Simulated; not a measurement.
# G0W0 on several functionals: YF3 (Pnma)

How much of the starting functional survives in the G0W0 gap of YF3 (Pnma)?

Main program and level: unnamed code; G0W0 on several functionals, plane waves, PAW.

In doubt: masses and optical values from hybrid runs of this build are listed as unsure (step 4), which bears on the screening that GW takes from such a start.

### 1. The structure

It takes space group Pnma (No. 62, orthorhombic). Conventional cell: a = 6.354 Å, b = 6.854 Å, c = 4.395 Å, α = 90.00°, β = 90.00°, γ = 90.00°. Y has 9 F at 2.28 to 2.54 Å nearest. Nearest to F lie 3 Y at 2.28 to 2.54 Å. Nearest to F lie 3 Y at 2.28 to 2.31 Å. Farther neighbours and most contacts between anions are not listed.

Structure file:

```xyz
16
Lattice="6.3537 0.0000 0.0000 0.0000 6.8545 0.0000 0.0000 0.0000 4.3953" Properties=species:S:1:pos:R:3 pbc="T T T"
Y     2.3337    1.7136    0.2598
Y     0.8431    5.1409    2.4574
Y     5.5106    1.7136    1.9379
Y     4.0200    5.1409    4.1355
F     3.3211    1.7136    2.5976
F     6.2095    5.1409    0.4000
F     0.1442    1.7136    3.9953
F     3.0326    5.1409    1.7977
F     1.0496    0.4407    1.6504
F     2.1272    6.4138    3.8481
F     4.2265    2.9865    0.5472
F     5.3041    3.8680    2.7449
F     5.3041    6.4138    2.7449
F     4.2265    0.4407    0.5472
F     2.1272    3.8680    3.8481
F     1.0496    2.9865    1.6504
```

The cell and positions come from the Crystallography Open Database and are kept as given unless a step says otherwise. The default PAW set here is soft_2. Its files were made with PBE.

### 2. G0W0 on LDA

G0W0 replaces the xc potential by the self-energy, built once from these orbitals. Only a window of levels is corrected, while the sums run over the empty bands that the input names.

This step: G0W0 on LDA, plane waves, PAW.

The input, input.yaml:

```yaml
crystal:
  lattice:
    - [6.3537, 0.0, 0.0]
    - [0.0, 6.8545, 0.0]
    - [0.0, 0.0, 4.3953]
  atoms:
    - { symbol: "Y", position: [0.3673, 0.25, 0.0591] }
    - { symbol: "Y", position: [0.1327, 0.75, 0.5591] }
    - { symbol: "Y", position: [0.8673, 0.25, 0.4409] }
    - { symbol: "Y", position: [0.6327, 0.75, 0.9409] }
    - { symbol: F, position: [0.5227, 0.25, 0.591] }
    - { symbol: F, position: [0.9773, 0.75, 0.091] }
    - { symbol: F, position: [0.0227, 0.25, 0.909] }
    - { symbol: F, position: [0.4773, 0.75, 0.409] }
    - { symbol: F, position: [0.1652, 0.0643, 0.3755] }
    - { symbol: F, position: [0.3348, 0.9357, 0.8755] }
    - { symbol: F, position: [0.6652, 0.4357, 0.1245] }
    - { symbol: F, position: [0.8348, 0.5643, 0.6245] }
    - { symbol: F, position: [0.8348, 0.9357, 0.6245] }
    - { symbol: F, position: [0.6652, 0.0643, 0.1245] }
    - { symbol: F, position: [0.3348, 0.5643, 0.8755] }
    - { symbol: F, position: [0.1652, 0.4357, 0.3755] }
kpoints:
  mp_grid: { grid: [2, 2, 4] }
hamiltonian:
  xc: lda
scf:
  occupations: { method: fixed }
gw:
  n_empty_bands: 798
  ecut_chi: 150.0
  qp_bands: [v4, c4]
  qp_kpoints: band_edges
  screening: { model: contour_deformation }
```

Launch:

```console
$ dft run input.yaml --threads 3 --pin off --max-ram 64512MiB --backend cuda --events-out ev --progress --plain --runs-dir out --devices 1 --max-vram 24GiB  # rebuilt from the run's record
```

Numbers of over 12 decimals in the logs are rounded to 6 here.

The log of the run:

```text
GPUs: using 1 of 1 available (devices: 1).
Engine: dft, x86_64-unknown-linux-gnu
Pseudopotentials: kind: paw
Pseudopotential: Y, paw, valence charge 11, recommended cutoff 420 eV (normal), Y.paw
Pseudopotential: F, paw, valence charge 7, recommended cutoff 420 eV (normal), F.paw
Functional definition: SPW92
  exchange = slater_x
  correlation = pw_c
device memory: the entry about to start is reckoned to put 3.8 GiB on a device that reports 66.9 GiB free (of which the cap on the GPU budget leaves the run 24.0 GiB)
GPU FFT provider: cuFFT
GPU libraries: cuBLAS 13.8.2, cuFFT 12.4.0, cuSOLVER 12.3.4
Crystal: 16 atoms, lattice volume = 191.422 Å³
Basis set: ecut = 420 eV, 3753 PW (Γ)
Bands: 80, of which v1, the nominal top of the filled ones, is band 64 counted from 1 (63 counted from 0)
Symmetry: 8 space group operations
Space group: Pnma (ITA 62), of the structure as read, at distance tolerance 5.8e-5 Å
k-points: 12 of 16
Non-local potential: Y, projectors of the file, l = 0: 3, l = 1: 2, l = 2: 2, l = 3: 1
Non-local potential: F, projectors of the file, l = 0: 2, l = 1: 2, l = 2: 1
PAW form: soft (Blöchl's): semilocal exchange-correlation on the pseudo side does not see the compensation charge
PAW frozen core: Y, regenerated for the run's functional, and the local potential with it (the file was generated under x = pbe(κ = 0.804, μ = 0.219515), c = pbe(β = 0.066725))
PAW frozen core: F, regenerated for the run's functional, and the local potential with it (the file was generated under x = pbe(κ = 0.804, μ = 0.219515), c = pbe(β = 0.066725))
PAW one-centre angular grid: Y, 590 points (default); XC on 64 Gauss nodes
PAW one-centre angular grid: F, 110 points (default); XC on 64 Gauss nodes
Initial density: superposition of atomic densities (neutral atoms: chi_scale 0, normalization atom), corrected by the library's trained network
Initial wavefunctions: pseudopotential atomic-orbital guess
GPU buffer pool allocated for 64800 grid points (all kernels)
GPU transforms: local potential and band sums: pruned to the plane-wave sphere, on 45×45×30
Functional: x = slater, c = lda
SCF iter   1: F=—  HF=-24541.565393 eV  |F-HF|=—  |Δ(HF+E_count)|=         —  Δρ=2.28e-2  dr2=6.96e-1  ethr=1.77e-3  ⟨swp⟩=4.8  Hψ=3069  notcnv=0  defer=160
preconditioner: auto → Resta (q_TF=auto, 2.551 Å⁻¹)  ε∞=3.9  [insulator: Δε(μ)=7.379 eV  Ē_g=17.324 eV  n_scr=54 (ndim 8)  ℏωp=29.4 eV  f_vac=0.033  ε∞_Penn≈3.9]
SCF iter   2: F=—  HF=-24541.375336 eV  |F-HF|=—  |Δ(HF+E_count)|=   1.90e-1  Δρ=5.58e-3  dr2=1.54e-2  ethr=5.44e-4  ⟨swp⟩=2.0  Hψ=1567  notcnv=0  defer=159
SCF iter   3: F=—  HF=-24541.371924 eV  |F-HF|=—  |Δ(HF+E_count)|=   3.41e-3  Δρ=2.44e-3  dr2=4.93e-3  ethr=1.20e-5  ⟨swp⟩=2.0  Hψ=1308  notcnv=0  defer=162
SCF iter   4: F=—  HF=-24541.370954 eV  |F-HF|=—  |Δ(HF+E_count)|=   9.70e-4  Δρ=5.44e-4  dr2=3.16e-4  ethr=3.85e-6  ⟨swp⟩=1.0  Hψ=846  notcnv=0  defer=152
SCF iter   5: F=—  HF=-24541.370904 eV  |F-HF|=—  |Δ(HF+E_count)|=   4.93e-5  Δρ=1.26e-4  dr2=2.39e-5  ethr=2.47e-7  ⟨swp⟩=2.0  Hψ=1278  notcnv=0  defer=116
SCF iter   6: F=—  HF=-24541.370906 eV  |F-HF|=—  |Δ(HF+E_count)|=   2.21e-6  Δρ=2.23e-5  dr2=1.12e-6  ethr=1.86e-8  ⟨swp⟩=2.2  Hψ=1274  notcnv=0  defer=114
SCF iter   7: F=-24541.370907 eV  HF=-24541.370907 eV  |F-HF|=5.20e-9  |Δ(HF+E_count)|=   3.46e-7  Δρ=4.60e-6  dr2=4.02e-8  ethr=7.81e-11  ⟨swp⟩=9.8  Hψ=3153  notcnv=0
SCF 1 converged in 7 iterations: F = -24541.370907 eV  dr2 = 4.02e-8
  greatest PAW one-centre occupation: 0.993 electrons in one spin orbital (limit 2), on the Y atom at site 3 (counted from 0), in its partial waves of l = 0
device memory: the entry about to start is reckoned to put 4.8 GiB (of the 4.9 GiB reckoned in all, the device holds 0.1 GiB already) on a device that reports 66.8 GiB free (of which the cap on the GPU budget leaves the run 23.9 GiB)
NSCF: frozen V_eff on 12 k-points
the band table was solved once the SCF had ended and its energy, with any forces and stress, was formed, with the checks that follow a solve (3385 applications of the Hamiltonian). They found nothing against the state; the energy, forces and stress were not computed again (output.eigenvalues in the input reference)
device memory: the entry about to start is reckoned to put 7.3 GiB on a device that reports 66.8 GiB free (of which the cap on the GPU budget leaves the run 24.0 GiB)
NSCF: frozen V_eff on 12 k-points
G₀W₀ screening: q 1/12
[... further progress lines ...]
SCF converged after 7 iterations
Free energy (F): -24541.370907 eV
Harris-Foulkes:  -24541.370907 eV  (|F-HF|=5.20e-9)
Internal energy: -24541.370907 eV  (E = F + TS)
E sigma→0 (E₀):  -24541.370907 eV
Fermi energy:    5.123785 eV
--- Per-component energies (eV) ---
  E_band       = -685.339536
  E_kinetic    = 3683.617191
  E_local      = -8226.346342  (includes V_loc(G=0)·N_el)
  E_nonlocal   = 1121.424217
  E_hartree    = 2889.773437
  E_xc         = -1628.362905
  E_vxc        = -2013.075275  (∫ρ·V_xc dr)
  E_paw        = -13147.648523  (= ΣΔE_a)
  E_vpaw       = -1030.535577  (= ΣTr[D̂ρ^β])
  E_aug_tail   = 0.024561  (compensation charges beyond the density's cutoff)
  E_ewald      = -9236.529907
  E_core_change = 2.677364  (= ΣΔE_core)
  E_smearing   = -0.000000  (= −TS)
  E_closure    = 0.000000  (closes the sum)
  Σ components = -24541.370907   (vs F -24541.370907, Δ=0.00e0)
--- Band table (eV; the first three rows and the last of 12) ---
  k-point 0: bands = [... 60 lower, 4.9652, 5.0178, 5.0298, 5.0621, 12.8035, 13.2419, 13.3040, 13.4045, ... 12 higher]
  k-point 1: bands = [... 60 lower, 4.7546, 4.8577, 5.0677, 5.0789, 13.0098, 13.2147, 13.2900, 13.3706, ... 12 higher]
  k-point 2: bands = [... 60 lower, 4.6950, 4.6950, 5.1238, 5.1238, 12.8852, 12.8852, 13.3411, 13.3411, ... 12 higher]
  k-point 11: bands = [... 60 lower, 4.9040, 4.9040, 4.9040, 4.9040, 13.2325, 13.2325, 13.2325, 13.2325, ... 12 higher]
--- G₀W₀: contour deformation, 5 samples at zero and on the imaginary axis and 0 off it, 16 q-points, 798 empty bands' worth ---
  eigenvalues of the whole cell's RPA ε∞ on this k-mesh (on a slab, of 1 + 4πα/V) = 2.6040, 2.6599, 2.7404; static W/v taken at q = 0 is 0.373103
  bands read: the sum over 862 bands ends inside a degenerate multiplet in 3 slots, whose members it reads at an even weight; the widest, k=9: bands 861 to 864 (counted from 1) at 2/4 each
  gw.qp_kpoints: band_edges: 12 of 12 stored k-points solved, in 1 pass; an edge of the gap read off the rows below is read off those points alone
    ik  band        ε_KS         Σx   Σc(E_QP)       V_xc       Z   E_QP_lin       E_QP  E_QP is
     0    61      4.9652   -32.0003     6.0164   -24.1722  0.7810     3.1178     3.1535  root
     0    62      5.0178   -32.2099     5.8729   -24.5868  0.7839     3.2360     3.2677  root
     0    63      5.0298   -32.2442     6.0330   -24.4147  0.7825     3.1992     3.2333  root
     0    64      5.0621   -32.2225     5.8111   -24.6928  0.7855     3.3140     3.3436  root
     0    65     12.8035    -8.0023    -4.2655   -14.0274  0.8612    14.5824    14.5631  root
     0    66     13.2419    -9.4402    -4.6901   -16.2239  0.8484    15.3681    15.3354  root
     0    67     13.3040   -10.4819    -4.5723   -17.1604  0.8472    15.4418    15.4101  root
     0    68     13.4045   -10.8426    -4.5160   -17.4861  0.8422    15.5660    15.5319  root
     1    61      4.7546   -31.7868     6.0157   -23.9439  0.7815     2.8909     2.9274  root
     1    62      4.8577   -31.9825     5.8921   -24.3110  0.7831     3.0449     3.0783  root
     1    63      5.0677   -32.1702     6.0115   -24.3651  0.7815     3.2397     3.2742  root
     1    64      5.0789   -32.2491     6.0156   -24.4434  0.7825     3.2549     3.2887  root
     1    65     13.0098    -9.2991    -4.5725   -15.9077  0.8494    15.0761    15.0460  root
     1    66     13.2147    -9.0119    -4.7717   -15.8681  0.8482    15.3326    15.2992  root
     1    67     13.2900    -9.6423    -4.6562   -16.3933  0.8476    15.4175    15.3847  root
     1    68     13.3706    -9.7495    -4.5976   -16.4171  0.8470    15.4726    15.4406  root
     2    61      4.6950   -31.8831     5.8228   -24.2943  0.7845     2.8966     2.9289  root
     2    62      4.6950   -31.8831     5.8228   -24.2943  0.7845     2.8966     2.9289  root
     2    63      5.1238   -32.2484     6.0444   -24.4048  0.7815     3.2899     3.3246  root
     2    64      5.1238   -32.2484     6.0444   -24.4048  0.7815     3.2899     3.3246  root
     2    65     12.8852    -9.1640    -4.6874   -15.9303  0.8500    14.9956    14.9641  root
     2    66     12.8852    -9.1640    -4.6874   -15.9303  0.8500    14.9956    14.9641  root
     2    67     13.3411   -10.0083    -4.6790   -16.8115  0.8461    15.4992    15.4653  root
     2    68     13.3411   -10.0083    -4.6790   -16.8115  0.8461    15.4992    15.4653  root
[...]
11    61      4.9040   -31.9417     6.0201   -24.1074  0.7810     3.0539     3.0898  root
    11    62      4.9040   -31.9417     6.0201   -24.1074  0.7810     3.0539     3.0898  root
    11    63      4.9040   -31.9417     6.0201   -24.1074  0.7810     3.0539     3.0898  root
    11    64      4.9040   -31.9417     6.0201   -24.1074  0.7810     3.0539     3.0898  root
    11    65     13.2325    -9.9121    -4.6700   -16.6992  0.8456    15.3836    15.3496  root
    11    66     13.2325    -9.9121    -4.6700   -16.6992  0.8456    15.3836    15.3496  root
    11    67     13.2325    -9.9121    -4.6700   -16.6992  0.8456    15.3836    15.3496  root
    11    68     13.2325    -9.9121    -4.6700   -16.6992  0.8456    15.3836    15.3496  root
```

Elapsed: 27 s, on 1 × NVIDIA H100 80GB HBM3 (shared by 3 runs) with 3 threads of AMD EPYC 7R13 (Zen 3), shared host; peak memory 2.5 GiB.

Numbers from this step:

- bands summed: 862
- RPA ε∞ on this mesh (eigenvalues): 2.604, 2.660, 2.740
- plane waves in the screening matrix: 793
- q-points in the mesh: 16
- G0W0 gap on the mesh: 11.22 eV
- k of the valence top: 0, 0, 0
- k of the conduction bottom: 0, 0, 0
- starting gap on the mesh: 7.680 eV
- Z at the valence top: 0.7855
- Z at the conduction bottom: 0.8612
- least direct G0W0 gap on the computed points: 11.22 eV

The gap on the mesh goes from 7.68 eV to 11.22 eV, a correction of +3.54 eV, though a band edge has moved to another state.

### 3. G0W0 on PBE

One-shot GW remembers its start. Another functional's orbitals and levels show by how much.

This step: G0W0 on PBE, plane waves, PAW.

Changes to input.yaml since step 2:

```diff
@@ -25,3 +25,3 @@
 hamiltonian:
-  xc: lda
+  xc: pbe
 scf:
```

The log of the run:

```text
GPUs: using 1 of 1 available (devices: 1).
[...]
GPU FFT provider: cuFFT
GPU libraries: cuBLAS 13.8.2, cuFFT 12.4.0, cuSOLVER 12.3.4
Crystal: 16 atoms, lattice volume = 191.422 Å³
Basis set: ecut = 420 eV, 3753 PW (Γ)
Bands: 80, of which v1, the nominal top of the filled ones, is band 64 counted from 1 (63 counted from 0)
[... 1 set-up line as in the run before ...]
[...]
k-points: 12 of 16
[...]
GPU buffer pool allocated for 64800 grid points (all kernels)
[...]
SCF iter   1: F=—  HF=-25127.443536 eV  |F-HF|=—  |Δ(HF+E_count)|=         —  Δρ=1.39e-3  dr2=9.56e-4  ethr=1.77e-3  ⟨swp⟩=4.8  Hψ=3106  notcnv=0  defer=157
[...]
SCF iter   6: F=-25127.449351 eV  HF=-25127.449351 eV  |F-HF|=1.33e-8  |Δ(HF+E_count)|=   2.84e-7  Δρ=4.42e-6  dr2=3.67e-8  ethr=7.81e-11  ⟨swp⟩=9.6  Hψ=3178  notcnv=0
SCF 1 converged in 6 iterations: F = -25127.449351 eV  dr2 = 3.67e-8
[...]
NSCF: frozen V_eff on 12 k-points
[...]
G₀W₀ screening: q 1/12
[... further progress lines ...]
SCF converged after 6 iterations
Free energy (F): -25127.449351 eV
[...]
Internal energy: -25127.449351 eV  (E = F + TS)
E sigma→0 (E₀):  -25127.449351 eV
Fermi energy:    5.538517 eV
[...]
--- Band table (eV; the first three rows and the last of 12) ---
  k-point 0: bands = [... 60 lower, 5.3843, 5.4352, 5.4455, 5.4815, 13.4820, 13.7727, 13.8203, 13.9275, ... 12 higher]
  k-point 1: bands = [... 60 lower, 5.1796, 5.2794, 5.4843, 5.4945, 13.5713, 13.7614, 13.8202, 13.9170, ... 12 higher]
  k-point 2: bands = [... 60 lower, 5.1188, 5.1188, 5.5385, 5.5385, 13.4309, 13.4309, 13.8681, 13.8681, ... 12 higher]
  k-point 11: bands = [... 60 lower, 5.3248, 5.3248, 5.3248, 5.3248, 13.7585, 13.7585, 13.7585, 13.7585, ... 12 higher]
[...]
0    61      5.3843   -32.1103     6.0219   -24.1154  0.7839     3.3688     3.4112  root
     0    62      5.4352   -32.3057     5.8782   -24.5206  0.7867     3.4908     3.5284  root
     0    63      5.4455   -32.3550     6.0404   -24.3618  0.7853     3.4522     3.4927  root
     0    64      5.4815   -32.3282     5.8208   -24.6325  0.7882     3.5713     3.6066  root
     0    65     13.4820    -8.1495    -4.2540   -13.7670  0.8604    14.8572    14.8455  root
     0    66     13.7727    -9.5689    -4.6074   -15.9314  0.8492    15.5501    15.5277  root
     0    67     13.8203   -10.5533    -4.4991   -16.8465  0.8487    15.6367    15.6143  root
     0    68     13.9275   -10.8478    -4.4497   -17.1152  0.8438    15.7695    15.7452  root
[...]
11    65     13.7585   -10.0171    -4.5853   -16.3905  0.8467    15.5701    15.5465  root
    11    66     13.7585   -10.0171    -4.5853   -16.3905  0.8467    15.5701    15.5465  root
    11    67     13.7585   -10.0171    -4.5853   -16.3905  0.8467    15.5701    15.5465  root
    11    68     13.7585   -10.0171    -4.5853   -16.3905  0.8467    15.5701    15.5465  root
```

Run time: 23 s. Hardware: 1 × NVIDIA H100 80GB HBM3 (shared by 3 runs) with 3 threads; peak memory 2.5 GiB; 45 s of CPU time.

This step gave:

| Item | Value |
| --- | --- |
| bands summed | 862 |
| RPA ε∞ on this mesh (eigenvalues) | 2.538, 2.594, 2.672 |
| plane waves in the screening matrix | 793 |
| q-points in the mesh | 16 |
| G0W0 gap on the mesh | 11.24 eV |
| k of the valence top | 0, 0, 0 |
| k of the conduction bottom | 0, 0, 0 |
| starting gap on the mesh | 7.892 eV |
| Z at the valence top | 0.7882 |
| Z at the conduction bottom | 0.8604 |
| least direct G0W0 gap on the computed points | 11.24 eV |

Against the run with 2×2×4 mesh, 798 empty bands, screening to 150 eV on LDA, the gap moves by +0.019 eV, while the start moved by +0.21 eV.

### 4. G0W0 on HSE06

This step: G0W0 on HSE06, plane waves, PAW.

Changes to input.yaml since step 3:

```diff
@@ -25,3 +25,3 @@
 hamiltonian:
-  xc: pbe
+  xc: hse06
 scf:
```

The log of the run:

```text
GPUs: using 1 of 1 available (devices: 1).
[...]
davidson cushion auto → on  (no smearing: the cushion is to keep the highest requested band from converging to the state above it; pin scf.eigensolver.cushion to override)
[...]
GPU FFT provider: cuFFT
GPU libraries: cuBLAS 13.8.2, cuFFT 12.4.0, cuSOLVER 12.3.4
Crystal: 16 atoms, lattice volume = 191.422 Å³
Basis set: ecut = 420 eV, 3753 PW (Γ)
[...]
0    67     14.5058   -10.1246    -4.0850   -15.6510  0.8759    15.9566    15.9472  root
     0    68     14.6219   -10.3286    -4.0328   -15.8234  0.8726    16.0941    16.0839  root
[...]
11    65     14.4543    -9.5887    -4.1447   -15.1546  0.8748    15.8850    15.8754  root
    11    66     14.4543    -9.5887    -4.1447   -15.1546  0.8748    15.8850    15.8754  root
    11    67     14.4543    -9.5887    -4.1447   -15.1546  0.8748    15.8850    15.8754  root
    11    68     14.4543    -9.5887    -4.1447   -15.1546  0.8748    15.8850    15.8754  root
[key lines of the parts left out:]
Free energy (F): -25136.572959 eV
Fermi energy:    3.852735 eV
```

Wall time 1.9 min (1 × NVIDIA H100 80GB HBM3 (shared by 3 runs) with 3 threads); peak memory 3.1 GiB.

This step gave:

- bands summed: 862
- RPA ε∞ on this mesh (eigenvalues): 2.207, 2.252, 2.305
- plane waves in the screening matrix: 793
- G0W0 gap on the mesh: 12.16 eV
- k of the valence top: 0, 0, 0
- k of the conduction bottom: 0, 0, 0
- starting gap on the mesh: 10.24 eV
- least direct G0W0 gap on the computed points: 12.16 eV

Against the run with 2×2×4 mesh, 798 empty bands, screening to 150 eV on PBE, the gap moves by +0.92 eV, while the start moved by +2.35 eV.

### 5. The starts together

All on the 2×2×4 mesh with 798 empty bands and screening to 150 eV. Times are wall times on 1 × NVIDIA H100 80GB HBM3 (shared by 3 runs) with 3 threads of AMD EPYC 7R13 (Zen 3), shared host, good to a factor of about two.

```csv
start,starting gap (eV),shift (eV),G0W0 gap (eV),RPA ε∞ (harmonic mean),"Z (valence, conduction)",time
LDA,7.68,+3.54,11.22,2.67,"0.79, 0.86",27 s
PBE,7.89,+3.35,11.24,2.60,"0.79, 0.86",23 s
HSE06,10.24,+1.92,12.16,2.25,"0.82, 0.89",1.9 min
```

The parts of the quasiparticle energy at the two band edges (eV; QP = start + Σx + Σc − Vxc):

```
  run               edge  start      Σx     Σc     Vxc     Z     QP
  LDA        valence top   5.06  -32.22   5.81  -24.69  0.79   3.34
  LDA  conduction bottom  12.80   -8.00  -4.27  -14.03  0.86  14.56
  PBE        valence top   5.48  -32.33   5.82  -24.63  0.79   3.61
  PBE  conduction bottom  13.48   -8.15  -4.25  -13.77  0.86  14.85
HSE06        valence top   3.85  -32.37   5.06  -26.44  0.82   2.98
HSE06  conduction bottom  14.10   -7.68  -3.84  -12.56  0.89  15.14
```

For a hybrid start, Vxc holds its share of exact exchange. Where G0W0 reorders the edges (LDA and PBE), the two states listed lie further apart at the start than the starting gap.

### 6. Results

```yaml
g0w0_lda: 11.22 eV (start 7.68 eV)
g0w0_pbe: 11.24 eV (start 7.89 eV)
g0w0_hse06: 12.16 eV (start 10.24 eV)
known_limits: not at the basis limit; no spin-orbit coupling; coarse k mesh
```

What this shows: The starting gaps span 2.56 eV and the G0W0 gaps 0.94 eV. Between LDA and HSE06, 0.94 eV of the 2.56 eV survives, 37 %. HSE06 screens less than LDA (ε∞ 2.25 against 2.67). Of the 0.94 eV by which its G0W0 gap is higher, the correlation part gives +1.18 eV, and exchange with the one-particle terms, which follow the orbitals, −0.24 eV. The smallest correction, +1.92 eV, is on HSE06, the start nearest to reproducing itself. Bands and cutoff are finite, so the gap is not at the basis limit. The miss can reach some tenths of an eV and take either sign; the mesh is an error of its own. The 2×2×4 mesh is coarse for this cell (its supercell is 13 Å along the shortest edge). The RPA ε∞ on it, from the LDA start, is 2.60, 2.66 and 2.74; such meshes misread the long-range screening, most where the gap is narrow. The many-body steps are scalar-relativistic: spin-orbit coupling is not in them.

[Paths, hosts, dates, memory and timing lines, banners, echoed tables and standing remarks are left out of the program output.]

[Logs are printed without paths, hosts, clocks, repeated set-up lines and the standing remarks that a program may print on its own settings, such as how far it seeks lower states.]

[Runs of the session that timed out or met a known fault of the program may be left out.]

[Cells called generated may have been cut or substituted from an entry of the Crystallography Open Database or the Materials Project.]

[Hosts, paths, dates, database ids (printed as entryN), source tags and the programs' standing remarks are cut or masked in the printed files.]
